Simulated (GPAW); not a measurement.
## LiH (Fm-3m): changed settings of a GW run in GPAW

Aim: change inputs of a GW run on LiH (Fm-3m) and see what moves.

Method: PBE and many-body steps on it, plane waves, in GPAW 26.7.0.

The database entry behind the starting cell differs from later determinations by our own check (the deuteride, about 0.2 % short), so it need not match the best structure at ambient conditions.

## 1. Starting point

The structure is cubic, space group Fm-3m (No. 225). The conventional cell has a = 4.074 Å, b = 4.074 Å, c = 4.074 Å, α = 90.00°, β = 90.00°, γ = 90.00°. Nearest to Li lie 6 H at 2.04 Å. Nearest to H lie 6 Li at 2.04 Å. Farther neighbours are not listed.

Coordinates:

```cif
data_structure
_symmetry_space_group_name_H-M 'Fm-3m'
_symmetry_Int_Tables_number 225
_cell_length_a 4.0735
_cell_length_b 4.0735
_cell_length_c 4.0735
_cell_angle_alpha 90.000
_cell_angle_beta 90.000
_cell_angle_gamma 90.000
_cell_volume 67.59
loop_
_atom_site_label
_atom_site_type_symbol
_atom_site_symmetry_multiplicity
_atom_site_Wyckoff_symbol
_atom_site_fract_x
_atom_site_fract_y
_atom_site_fract_z
_atom_site_occupancy
Li1 Li 4 a 0.00000 0.00000 0.00000 1
H1 H 4 b 0.50000 0.00000 0.00000 1
```

The cell and positions come from the Crystallography Open Database and are kept as given unless a step says otherwise.

## 2. Base

This step: GPAW 26.7.0; G0W0 on PBE, plane waves, PAW.

Now the one-shot GW correction: screening in the RPA, then the self-energy of the levels asked for.

File run.py:

```python
import json
import numpy as np
from gpaw.mpi import world
from gpaw.response.g0w0 import G0W0

gw = G0W0('full.gpw',
    filename='gw',
    kpts=[0, 24],
    bands=(0, 3),
    ecut=105,
    nbands=41,
    integrate_gamma='WS',
    ppa=True)
gw.calculate()
res = {mode: {k: v for k, v in r.items() if k != 'sigma_eskwn'}
       for mode, r in gw.all_results.items()}

if world.rank == 0:
    with open('result.json', 'w') as f:
        json.dump(res, f, default=lambda x: x.tolist())
```

On the command line:

```sh
> mpirun -n 4 gpaw python run.py
```

Numbers of over 12 decimals in the logs are rounded to 6 here.

What it wrote:

```text
Using integrator: PointIntegrator
FrequencyGridDescriptor(from 0.000+0.000j to 0.000+27.211j eV, 2 points)
Nonperiodic BCs:  [False False False]
Using integrator: PointIntegrator
FrequencyGridDescriptor(from 0.000+0.000j to 0.000+27.211j eV, 2 points)
Nonperiodic BCs:  [False False False]
  ___  _ _ _
 |   || | | |
 | | || | | |
 |__ ||_____|
 |___|

BZ k-points: Symmetries present (total): 48

  [... matrices ...]
512 k-points: 8 x 8 x 8 Monkhorst-Pack grid + [1/16,1/16,1/16]
29 k-points in the irreducible part of the Brillouin zone
       k-points in crystal coordinates                weights
   0:     0.00000000    0.00000000    0.00000000          1/512
   1:     0.12500000    0.12500000    0.00000000          6/512
   2:     0.12500000    0.12500000    0.12500000          8/512
   3:     0.25000000    0.12500000    0.12500000         12/512
   4:     0.25000000    0.25000000    0.00000000          6/512
   5:     0.25000000    0.25000000    0.12500000         24/512
   6:     0.25000000    0.25000000    0.25000000          8/512
   7:     0.37500000    0.25000000   -0.37500000         24/512
   8:     0.37500000    0.25000000    0.12500000         24/512
   9:     0.37500000    0.25000000    0.25000000         24/512
          ...
  28:     0.50000000    0.50000000    0.50000000          4/512

Distributing spins, k-points and bands (1 x 2 x 3) over 4 processes
Number of blocks: 1

Quasi particle states:
k-points (IBZ indices): [0, 24]
Band range: (0, 3)
  [... matrices ...]
Computational parameters:
Plane wave cut-off: 105 eV
Number of bands: 41
Coulomb cutoff: None
Broadening: 0.1 eV

fxc modes: GW
Kernel: RPA
Using Godby-Needs plasmon-pole approximation:
  Fitting energy: i*E0, E0 = 1.000 Hartree
Summing all q:

Calculating screened Coulomb potential
No Coulomb truncation
FrequencyGridDescriptor(from 0.000+0.000j to 0.000+27.211j eV, 2 points)
Removing empty qpoint cache files...

Calculating chi0 body with:
    Ground state adapter containing:
    Number of spins: 1
    Number of kpoints: 512
    Number of irreducible kpoints: 29
    Number of completely occupied states: 1
    Number of partially occupied states: 1
    Occupied states memory: 0.088989 M / cpu

    Linear response parametrization:
    q_c: [0.0, 0.0, 0.0]
    Number of frequency points: 2
    Planewave cutoff: 105.0
    Number of bands: 41
    Number of planewaves: 51
    Broadening (eta): 1e-06
    comm.size: 4
    kncomm.size: 4
    blockcomm.size: 1

    Memory estimate of potentially large arrays:
        chi0_wGG: 0.079376 M / cpu
Integrating chi0 body.

Symmetries of q_c:
    Direct symmetries (Uq -> q): 48
    Indirect symmetries (TUq -> q): 0
In total 48 allowed symmetries.

  [... matrices ...]
29 groups of equivalent kpoints. 94.3359375% reduction.

Integral kind: response function
Integrating chi0 head and wings.

Symmetries of q_c:
    Direct symmetries (Uq -> q): 48
    Indirect symmetries (TUq -> q): 0
In total 48 allowed symmetries.

  [... matrices ...]
29 groups of equivalent kpoints. 94.3359375% reduction.

Integral kind: response function wings

Calculating chi0 body with:
    Ground state adapter containing:
    Number of spins: 1
    Number of kpoints: 512
    Number of irreducible kpoints: 29
    Number of completely occupied states: 1
    Number of partially occupied states: 1
    Occupied states memory: 0.088989 M / cpu

[... the further q-points ...]

Results:
f:      Occupation numbers
eps:     KS-eigenvalues [eV]
vxc:     KS vxc [eV]
exx:     Exact exchange [eV]
sigma:   Self-energies [eV]
dsigma:  Self-energy derivatives
Z:       Renormalization factors
qp:      QP-energies [eV]

k-point 0 (0): (0.000, 0.000, 0.000)                GW
band       f     eps     vxc     exx   sigma  dsigma       Z      qp
                                                                   GW
   0   1.000  -5.649  -9.929 -15.692   3.403  -0.405   0.712  -7.330
   1   0.000  15.084 -11.919  -4.899  -5.914  -0.500   0.666  15.822
   2   0.000  17.137  -8.503  -2.285  -5.170  -0.468   0.681  17.851

k-point 1 (24): (0.500, 0.500, 0.000)                GW
band       f     eps     vxc     exx   sigma  dsigma       Z      qp
                                                                   GW
   0   1.000  -0.369 -11.348 -14.549   1.542  -0.290   0.775  -1.655
   1   0.000   2.629  -7.632  -3.729  -3.159  -0.227   0.815   3.235
   2   0.000  10.217  -8.083  -2.612  -4.346  -0.276   0.784  11.099
```

Run time: 39 s. Hardware: 4 MPI ranks of Arm Neoverse V2, shared host; peak memory 0.75 GiB.

This step gave:

```
G0W0 gap on the points computed              : 4.890 eV
least direct G0W0 gap on the computed points : 4.890 eV
Z at the valence top                         : 0.7754
Z at the conduction bottom                   : 0.8147
starting gap on the mesh                     : 2.999 eV
k of the valence top                         : 0.5, 0.5, 0
k of the conduction bottom                   : 0.5, 0.5, 0
```

The gap on the mesh goes from 3.00 eV to 4.89 eV, a correction of +1.89 eV.

## 3. Treatment of q = 0

run.py, as its differences from that of step 2:

```diff
@@ -9,5 +9,5 @@
     bands=(0, 3),
-    ecut=105,
-    nbands=41,
-    integrate_gamma='WS',
+    ecut=140,
+    nbands=63,
+    integrate_gamma='1BZ',
     ppa=True)
```

On the command line:

```sh
> mpirun -n 4 gpaw python run.py
```

What it wrote:

```text
Using integrator: PointIntegrator
FrequencyGridDescriptor(from 0.000+0.000j to 0.000+27.211j eV, 2 points)
Nonperiodic BCs:  [False False False]
Using integrator: PointIntegrator
FrequencyGridDescriptor(from 0.000+0.000j to 0.000+27.211j eV, 2 points)
Nonperiodic BCs:  [False False False]
  ___  _ _ _
 |   || | | |
 | | || | | |
 |__ ||_____|
 |___|

BZ k-points: Symmetries present (total): 48

  [... matrices ...]
512 k-points: 8 x 8 x 8 Monkhorst-Pack grid + [1/16,1/16,1/16]
29 k-points in the irreducible part of the Brillouin zone
       k-points in crystal coordinates                weights
   0:     0.00000000    0.00000000    0.00000000          1/512
   1:     0.12500000    0.12500000    0.00000000          6/512
   2:     0.12500000    0.12500000    0.12500000          8/512
[...]
9:     0.37500000    0.25000000    0.25000000         24/512
          ...
  28:     0.50000000    0.50000000    0.50000000          4/512

Distributing spins, k-points and bands (1 x 2 x 3) over 4 processes
Number of blocks: 1

Quasi particle states:
k-points (IBZ indices): [0, 24]
Band range: (0, 3)
  [... matrices ...]
Computational parameters:
Plane wave cut-off: 140 eV
Number of bands: 63
Coulomb cutoff: None
Broadening: 0.1 eV

fxc modes: GW
Kernel: RPA
Using Godby-Needs plasmon-pole approximation:
  Fitting energy: i*E0, E0 = 1.000 Hartree
Summing all q:

Calculating screened Coulomb potential
No Coulomb truncation
FrequencyGridDescriptor(from 0.000+0.000j to 0.000+27.211j eV, 2 points)
Removing empty qpoint cache files...

Calculating chi0 body with:
    Ground state adapter containing:
    Number of spins: 1
    Number of kpoints: 512
    Number of irreducible kpoints: 29
    Number of completely occupied states: 1
[...]
Number of frequency points: 2
    Planewave cutoff: 140.0
    Number of bands: 63
    Number of planewaves: 59
    Broadening (eta): 1e-06
    comm.size: 4
    kncomm.size: 4
    blockcomm.size: 1

    Memory estimate of potentially large arrays:
        chi0_wGG: 0.106232 M / cpu
Integrating chi0 body.

Symmetries of q_c:
    Direct symmetries (Uq -> q): 48
    Indirect symmetries (TUq -> q): 0
In total 48 allowed symmetries.

  [... matrices ...]
29 groups of equivalent kpoints. 94.3359375% reduction.

Integral kind: response function
Integrating chi0 head and wings.

Symmetries of q_c:
    Direct symmetries (Uq -> q): 48
    Indirect symmetries (TUq -> q): 0
In total 48 allowed symmetries.

  [... matrices ...]
29 groups of equivalent kpoints. 94.3359375% reduction.

Integral kind: response function wings

Calculating chi0 body with:
    Ground state adapter containing:
    Number of spins: 1
    Number of kpoints: 512
    Number of irreducible kpoints: 29
    Number of completely occupied states: 1
    Number of partially occupied states: 1
    Occupied states memory: 0.088989 M / cpu

[... the further q-points ...]

Results:
f:      Occupation numbers
eps:     KS-eigenvalues [eV]
vxc:     KS vxc [eV]
exx:     Exact exchange [eV]
sigma:   Self-energies [eV]
dsigma:  Self-energy derivatives
Z:       Renormalization factors
qp:      QP-energies [eV]

k-point 0 (0): (0.000, 0.000, 0.000)                GW
band       f     eps     vxc     exx   sigma  dsigma       Z      qp
                                                                   GW
   0   1.000  -5.649  -9.929 -15.692   3.299  -0.414   0.707  -7.392
   1   0.000  15.084 -11.919  -4.899  -6.119  -0.495   0.669  15.687
   2   0.000  17.137  -8.503  -2.285  -5.240  -0.458   0.686  17.808

k-point 1 (24): (0.500, 0.500, 0.000)                GW
band       f     eps     vxc     exx   sigma  dsigma       Z      qp
                                                                   GW
   0   1.000  -0.369 -11.348 -14.549   1.395  -0.292   0.774  -1.767
   1   0.000   2.629  -7.632  -3.729  -3.190  -0.227   0.815   3.210
   2   0.000  10.217  -8.083  -2.612  -4.392  -0.282   0.780  11.059
```

Elapsed: 8.5 min, on 4 MPI ranks; peak memory 0.89 GiB; 34 min of CPU time.

Numbers from this step:

```
G0W0 gap on the points computed              : 4.977 eV
least direct G0W0 gap on the computed points : 4.977 eV
Z at the valence top                         : 0.7740
Z at the conduction bottom                   : 0.8149
starting gap on the mesh                     : 2.999 eV
k of the valence top                         : 0.5, 0.5, 0
k of the conduction bottom                   : 0.5, 0.5, 0
```

Against G0W0 in GPAW (8×8×8 mesh, 41 bands, screening to 105 eV, Godby-Needs plasmon pole), the gap moves by +0.087 eV.

## 4. Point off the mesh

run.py, as its differences from that of step 3:

```diff
@@ -7,3 +7,3 @@
     filename='gw',
-    kpts=[0, 24],
+    kpts=[[0.137, 0.291, 0]],
     bands=(0, 3),
@@ -11,3 +11,3 @@
     nbands=63,
-    integrate_gamma='1BZ',
+    integrate_gamma='WS',
     ppa=True)
```

On the command line:

```sh
> mpirun -n 4 gpaw python run.py
```

What it wrote:

```text

--- the script ended with ---
ValueError: Could not find k-point: [0.137, 0.291, 0]
```

The job ended after 12 s (4 MPI ranks; peak memory 0.53 GiB).

The run stopped with an error after 12 s.

The program's words: ValueError: Could not find k-point: [0.137, 0.291, 0]

The fault put into this input: point off the mesh.

## 5. Side by side

Times are wall times on 4 MPI ranks of Arm Neoverse V2, shared host, good to a factor of about two.

```tsv
run	mesh	bands	screening cutoff (eV)	DFT gap (eV)	gap on the mesh (eV)	direct (eV)	time
base	8×8×8	41	105	2.999	4.890	4.890	39 s
treatment of q = 0	8×8×8	63	140	2.999	4.977	4.977	8.5 min
```

## 6. Results

| Property | Result |
| --- | --- |
| base | 4.890 eV |
| treatment of q = 0 | 4.977 eV |
| known limits | not at the basis limit |

Treatment of q = 0: +0.087 eV against base (keys changed: ecut_chi, nbands and integrate_gamma; the shift is their joint effect). Bands and cutoff are finite, so the gap is not at the basis limit. The miss can reach some tenths of an eV and take either sign; the mesh is an error of its own. These stock PAW sets were not made for GW. In the G0W0 runs levels were corrected at 2 k points alone, so a gap called «on the mesh» is the least over those, and an edge elsewhere would be missed.

[Paths, hosts, dates, memory and timing lines, banners, echoed tables and standing remarks are left out of the program output.]

[Logs are printed without paths, hosts, clocks, repeated set-up lines and the standing remarks that a program may print on its own settings, such as how far it seeks lower states.]

[Runs of the session that timed out or met a known fault of the program may be left out.]

[Hosts, paths, dates, database ids (printed as entryN), source tags and the programs' standing remarks are cut or masked in the printed files.]
